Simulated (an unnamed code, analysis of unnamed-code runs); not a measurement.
# Migration in SnO2 (P4_2/mnm): V_O hop (2.9 Å), charge +2, part 4 of 5

Aim: the barrier of one jump in SnO2 (P4_2/mnm) at charge +2: V_O hop (2.9 Å). The model is a cell of 72 host atoms with 1 O taken out; O is the atom that moves.

unnamed code; plane-wave PAW DFT, PBEsol; nudged elastic band between two relaxed defect structures at fixed charge in a uniform background; PAW set soft_1.

So far: Starting point; Relaxation of the start point, charge +2; Relaxation of the end point, charge +2; Nudged elastic band, charge +2.

## Step 4: Nudged elastic band, charge +2 (continued)

Track of the atom that was set to move:

```
image  x (Å)  y (Å)  z (Å)  nearest neighbour  distance (Å)
    0  3.308  3.373  3.233                 Sn         2.037
    1  3.206  3.753  3.495                 Sn         1.992
    2  3.237  4.112  3.876                 Sn         1.956
    3  3.351  4.452  4.264                 Sn         1.972
    4  3.467  4.855  4.504                 Sn         1.999
    5  3.598  5.268  4.663                 Sn         2.035
    6   3.79  5.605  4.759                 Sn         2.039
```

The band met its tolerance of 0.04 eV/Å after 9 iterations, with image 3 on top (the start counts as 0). O12, which moves farthest between the ends, has 3 Sn at 2.04 to 2.13 Å nearest at the start and 2 Sn at 1.97 to 2.20 Å at the top.

## Step 5: Single point at the start point, PBEsol, denser k-mesh

Three single points on a mesh of more k-points (start, top, end) test the sampling. The start is shown; top and end are run alike.

This step: plane-wave PAW DFT, PBEsol; single point of a defect supercell on a structure of the PBEsol path; PAW set soft_1.

Contents of qp2.start.mesh/input.yaml:

```yaml
crystal:
  lattice:
    - [9.53562392, 0.0, 0.0]
    - [0.0, 9.53562392, 0.0]
    - [0.0, 0.0, 9.63570775]
  atoms:
    - { symbol: Sn, position: [0.24895384, 0.25040061, 0.16586314] }
    - { symbol: Sn, position: [0.00575076, -0.00571266, -0.00039689] }
[... 4 atom lines left out ...]
    - { symbol: Sn, position: [0.24901709, 0.24947971, 0.49961597] }
[... 1 atom line left out ...]
    - { symbol: O, position: [0.0938974, 0.4001092, 0.49960285] }
[... 2 atom lines left out ...]
    - { symbol: O, position: [0.34695175, 0.35374347, 0.33556268] }
[... 5 atom lines left out ...]
    - { symbol: O, position: [0.34690635, 0.35391068, 0.66362305] }
[... 3 atom lines left out ...]
    - { symbol: O, position: [0.40560283, 0.59426012, 0.16886931] }
[... 2 atom lines left out ...]
    - { symbol: Sn, position: [0.233471, 0.76660243, 0.49961535] }
[... 2 atom lines left out ...]
    - { symbol: O, position: [0.16230213, 0.64703463, 0.3388575] }
[... 9 atom lines left out ...]
    - { symbol: O, position: [0.60199375, 0.39820412, 0.15610753] }
[... 5 atom lines left out ...]
    - { symbol: O, position: [0.5877319, 0.41247101, 0.49960574] }
[... 16 atom lines left out ...]
    - { symbol: Sn, position: [0.5133233, 0.48664713, 0.31846375] }
[... 2 atom lines left out ...]
    - { symbol: O, position: [0.64601897, 0.65322653, 0.33558238] }
[... 2 atom lines left out ...]
    - { symbol: Sn, position: [0.51338712, 0.48672826, 0.6807537] }
[... 3 atom lines left out ...]
    - { symbol: O, position: [0.84558135, 0.84672407, 0.66658195] }
total_charge: 2
basis:
  ecutwfc: 420
  xc_grid: 2
hamiltonian:
  xc: pbesol
  pseudopotentials: { kind: paw, paw: { folder: soft_1 }, xc_functional: pbe }
kpoints:
  mp_grid: { grid: [2, 2, 2], shift: [0.5, 0.5, 0.5] }
scf:
  occupations: { method: fixed }
  max_iter: 150
output:
  forces: true
  eigenvalues: true
checkpoint:
  write: "../qp2.start.mesh.run"
  compress: false
  write_wavefunctions: false
  write_every: 100000
```

Command:

```console
dft run input.yaml --threads 4 --pin off --max-ram 8478MiB --backend cpu --events-out ev --progress --plain --runs-dir out
```

Numbers of over 12 decimals in the logs are rounded to 6 here.

Output:

```text
[...]
Crystal: 71 atoms, lattice volume = 876.157 Å³
Basis set: ecut = 420 eV, 17081 PW (Γ), exchange–correlation on 128×128×144 points (8 copies of the dense FFT grid, shifted against one another)
Bands: 379, of which v1, the nominal top of the filled ones, is band 308 counted from 1 (307 counted from 0)
Symmetry: 1 space group operations
[...]
k-points: 4 of 8 (time reversal used)
[...]
SCF iter   1: F=—  HF=-169186.995873 eV  |F-HF|=—  |Δ(HF+E_count)|=         —  Δρ=7.33e-2  dr2=3.63e1  ethr=3.10e-3  ⟨swp⟩=4.0  Hψ=5218  notcnv=0  defer=274
[...]
SCF iter   3: F=—  HF=-169177.590025 eV  |F-HF|=—  |Δ(HF+E_count)|=    1.24e0  Δρ=1.10e-2  dr2=1.08e0  ethr=1.04e-3  ⟨swp⟩=3.0  Hψ=2352  notcnv=0  defer=188
[...]
--- Forces (eV/Å), atoms counted from 1 ---
  atom   1  Sn     0.00321983     0.00048676    -0.00012021
  atom   2  Sn    -0.00173650     0.00051426     0.00054670
  [... 4 atoms left out ...]
  atom   7  Sn     0.00581276     0.00255037    -0.00149149
  [... 1 atom left out ...]
  atom   9  O      0.00410809    -0.00321195     0.00036410
  [... 2 atoms left out ...]
  atom  12  O     -0.00876902    -0.00241697     0.00020440
  [... 5 atoms left out ...]
  atom  18  O     -0.00819748    -0.00715881     0.00102910
  [... 3 atoms left out ...]
  atom  22  O     -0.00466970     0.00438027    -0.00531055
  [... 5 atoms left out ...]
  atom  28  O      0.00249736     0.00124407    -0.00548051
  [... 15 atoms left out ...]
  atom  44  O      0.00832426    -0.01036926     0.00142494
  [... 16 atoms left out ...]
  atom  61  Sn     0.00112682     0.00384104     0.00885211
  [... 2 atoms left out ...]
  atom  64  O      0.00816008     0.00844530    -0.00079257
  [... 2 atoms left out ...]
  atom  67  Sn    -0.00296532    -0.00149224    -0.00861062
  [... 4 atoms left out ...]
  max |Σ_I F_I| component: 2.28e-5 eV/Å
--- Band table (eV) ---
[...]
[... further k-points left out ...]
[key lines of the parts left out:]
SCF converged after 12 iterations
Free energy (F): -169177.463918 eV
Fermi energy:    8.863340 eV
```

Elapsed: 100 s, on 4 threads of Arm Neoverse V1, shared host; peak memory 5.4 GiB.

Read from the output:

```
free energy : -169177.4639 eV
```

## Step 6: Barrier from single points, PBEsol, denser k-mesh

Analysis of the runs above: barrier from PBEsol single points on the PBEsol path; PAW set soft_1.

It gives:

```yaml
barrier_forward: 1.263 eV
barrier_backward: 1.263 eV
end_less_start: 1.54e-4 eV
```

This gives 1.263 eV against the band's 1.263 eV (backward 1.263 against 1.272 eV). This mesh holds only the band's own point and its sign variants, so it tests the average over those and no finer sampling.

## Step 7: Single point at the start point, LDA

Three single points with LDA show how much the barrier depends on that choice; lattice and path are kept. The start is shown; top and end are run alike.

This step: plane-wave PAW DFT, LDA; single point of a defect supercell on a structure of the PBEsol path; PAW set soft_1.

qp2.start.lda/input.yaml, as its differences from qp2.start.mesh/input.yaml of step 5:

```diff
@@ -39,6 +39,6 @@
 hamiltonian:
-  xc: pbesol
+  xc: lda
   pseudopotentials: { kind: paw, paw: { folder: soft_1 }, xc_functional: pbe }
 kpoints:
-  mp_grid: { grid: [2, 2, 2], shift: [0.5, 0.5, 0.5] }
+  mp_grid: { grid: [1, 1, 1], shift: [0.25, 0.25, 0.25] }
 scf:
@@ -50,3 +50,3 @@
 checkpoint:
-  write: "../qp2.start.mesh.run"
+  write: "../qp2.start.lda.run"
   compress: false
```

Output:

```text
[...]
Crystal: 71 atoms, lattice volume = 876.157 Å³
Basis set: ecut = 420 eV, 17081 PW (Γ), exchange–correlation on 128×128×144 points (8 copies of the dense FFT grid, shifted against one another)
Bands: 379, of which v1, the nominal top of the filled ones, is band 308 counted from 1 (307 counted from 0)
Symmetry: 1 space group operations
[...]
k-points: 1
[...]
SCF iter   1: F=—  HF=-167240.577574 eV  |F-HF|=—  |Δ(HF+E_count)|=         —  Δρ=7.12e-2  dr2=3.45e1  ethr=3.10e-3  ⟨swp⟩=4.0  Hψ=1304  notcnv=0  defer=68
[...]
SCF iter  12: F=-167229.815360 eV  HF=-167229.815360 eV  |F-HF|=5.88e-9  |Δ(HF+E_count)|=   9.14e-9  Δρ=1.41e-6  dr2=1.51e-8  ethr=1.62e-11  ⟨swp⟩=14.0  Hψ=1600  notcnv=0
SCF 1 converged in 12 iterations: F = -167229.815360 eV  dr2 = 1.51e-8
[...]
SCF converged after 12 iterations
Free energy (F): -167229.815360 eV
[...]
Internal energy: -167229.815360 eV  (E = F + TS)
E sigma→0 (E₀):  -167229.815360 eV
Fermi energy:    8.611493 eV
[...]
--- Forces (eV/Å), atoms counted from 1 ---
  atom   1  Sn    -0.01586490    -0.00782722    -0.01379644
  atom   2  Sn    -0.02008689     0.01884824     0.00054070
  [... 4 atoms left out ...]
  atom   7  Sn    -0.01192846    -0.00157642    -0.00121324
  [... 1 atom left out ...]
  atom   9  O     -0.02807541     0.04173315     0.00078107
  [... 2 atoms left out ...]
  atom  12  O     -0.00009405    -0.04491432    -0.01463705
  [... 5 atoms left out ...]
  atom  18  O      0.00166795    -0.04523748     0.01611714
  [... 3 atoms left out ...]
  atom  22  O      0.05407843    -0.05242322    -0.01900534
  [... 5 atoms left out ...]
  atom  28  O      0.00364591     0.07826704    -0.00047978
  [... 15 atoms left out ...]
  atom  44  O     -0.04761177     0.04514874     0.00134232
  [... 16 atoms left out ...]
  atom  61  Sn     0.05730882    -0.05771207    -0.10911255
  [... 2 atoms left out ...]
  atom  64  O      0.04653602    -0.00168299    -0.01581808
  [... 2 atoms left out ...]
  atom  67  Sn     0.05874666    -0.05743534     0.10937217
  [... 4 atoms left out ...]
  max |Σ_I F_I| component: 2.02e-6 eV/Å
--- Band table (eV) ---
[...]
```

The job ended after 26 s (4 threads; peak memory 1.8 GiB; 98 s of CPU time).

Read from the output:

* free energy: -167229.8154 eV

## Step 8: Barrier from single points, LDA

Analysis of the runs above: barrier from LDA single points on the PBEsol path; PAW set soft_1.

It gives:

```
barrier forward  : 1.313 eV
barrier backward : 1.322 eV
end less start   : -0.009415 eV
```

This gives 1.313 eV against the band's 1.263 eV.

## Step 9: Single point at the start point, r2SCAN

Three single points with a meta-GGA, at its higher cutoff of 500 eV, show what it does to the barrier on the path found. The start is shown; top and end are run alike.

This step: plane-wave PAW DFT, r2SCAN; single point of a defect supercell on a structure of the PBEsol path; PAW set soft_1.

qp2.start.r2scan/input.yaml, as its differences from qp2.start.lda/input.yaml of step 7:

```diff
@@ -36,7 +36,7 @@
 basis:
-  ecutwfc: 420
+  ecutwfc: 500
   xc_grid: 2
 hamiltonian:
-  xc: lda
-  pseudopotentials: { kind: paw, paw: { folder: soft_1 }, xc_functional: pbe }
+  xc: r2scan
+  pseudopotentials: { kind: paw, paw: { folder: soft_1 } }
 kpoints:
@@ -50,3 +50,3 @@
 checkpoint:
-  write: "../qp2.start.lda.run"
+  write: "../qp2.start.r2scan.run"
   compress: false
```

Output:

```text
Engine: dft, aarch64-unknown-linux-gnu
Pseudopotentials: kind: paw
Pseudopotential: Sn, paw, valence charge 14, recommended cutoff 500 eV (meta_gga), soft_1/Sn.paw
Pseudopotential: O, paw, valence charge 6, recommended cutoff 500 eV (meta_gga), soft_1/O.paw
Functional definition: r2SCAN
  parameter k0 = 0.174
  parameter k1 = 0.065
  parameter a1 = 4.9479
  exchange = r2scan_x(k0 = k0, k1 = k1, a1 = a1)
  correlation = r2scan_c
Crystal: 71 atoms, lattice volume = 876.157 Å³
Basis set: ecut = 500 eV, 22255 PW (Γ), exchange–correlation on 144×144×144 points (8 copies of the dense FFT grid, shifted against one another)
Bands: 379, of which v1, the nominal top of the filled ones, is band 308 counted from 1 (307 counted from 0)
Symmetry: 1 space group operations
Space group: P1 (ITA 1), of the structure as read, at distance tolerance 9.6e-5 Å
k-points: 1
Non-local potential: Sn, projectors of the file, l = 0: 2, l = 1: 2, l = 2: 2, l = 3: 1
Non-local potential: O, projectors of the file, l = 0: 2, l = 1: 2, l = 2: 1
[...]
automatic band count: iteration 3 solves 357 bands in place of 379: the levels show a gap, and the empty bands left out lie too high to hold charge; the band table lists the bands solved (type scf.n_extra_bands for more)
SCF iter   4: F=—  HF=-171681.254790 eV  |F-HF|=—  |Δ(HF+E_count)|=   5.91e-2  Δρ=2.90e-3  dr2=4.47e-2  dr2_τ=5.82e-3  ethr=2.32e-4  ⟨swp⟩=3.0  Hψ=500  notcnv=0  defer=47
SCF iter   5: F=—  HF=-171681.273832 eV  |F-HF|=—  |Δ(HF+E_count)|=   1.90e-2  Δρ=8.17e-4  dr2=4.59e-3  dr2_τ=3.57e-4  ethr=7.26e-6  ⟨swp⟩=2.0  Hψ=619  notcnv=0  defer=47
SCF iter   6: F=—  HF=-171681.275949 eV  |F-HF|=—  |Δ(HF+E_count)|=   2.12e-3  Δρ=6.64e-4  dr2=3.13e-3  dr2_τ=3.35e-4  ethr=7.44e-7  ⟨swp⟩=2.0  Hψ=622  notcnv=0  defer=47
SCF iter   7: F=—  HF=-171681.275345 eV  |F-HF|=—  |Δ(HF+E_count)|=   6.03e-4  Δρ=1.04e-4  dr2=8.43e-5  dr2_τ=7.85e-6  ethr=5.08e-7  ⟨swp⟩=2.0  Hψ=500  notcnv=0  defer=47
SCF iter   8: F=—  HF=-171681.276467 eV  |F-HF|=—  |Δ(HF+E_count)|=   1.12e-3  Δρ=6.56e-5  dr2=3.12e-5  dr2_τ=3.24e-6  ethr=1.37e-8  ⟨swp⟩=2.0  Hψ=665  notcnv=0  defer=45
SCF iter   9: F=—  HF=-171681.276463 eV  |F-HF|=—  |Δ(HF+E_count)|=   3.57e-6  Δρ=1.84e-5  dr2=2.73e-6  dr2_τ=2.22e-7  ethr=5.07e-9  ⟨swp⟩=2.0  Hψ=499  notcnv=0  defer=45
```

Wall time 40 s (4 threads); peak memory 2.4 GiB.

Residual by cycle:

cycle, log10 residual and a bar from the least value:
```
        1        1.7 ##############################
        2        0.9 ###########################
        3        0.2 ########################
        4       -1.3 #################
        5       -2.3 #############
        6       -2.5 #############
        7       -4.1 ######
        8       -4.5 ####
        9       -5.6
```

The run was cut off at its time limit.

After 9 cycles the residual stands at 2.7e-6.

(Continued in part 5 of 5.)

[Logs are printed without paths, hosts, clocks, repeated set-up lines and the standing remarks that a program may print on its own settings, such as how far it seeks lower states.]

[Hosts, paths, dates, database ids (printed as entryN), source tags and the programs' standing remarks are cut or masked in the printed files.]
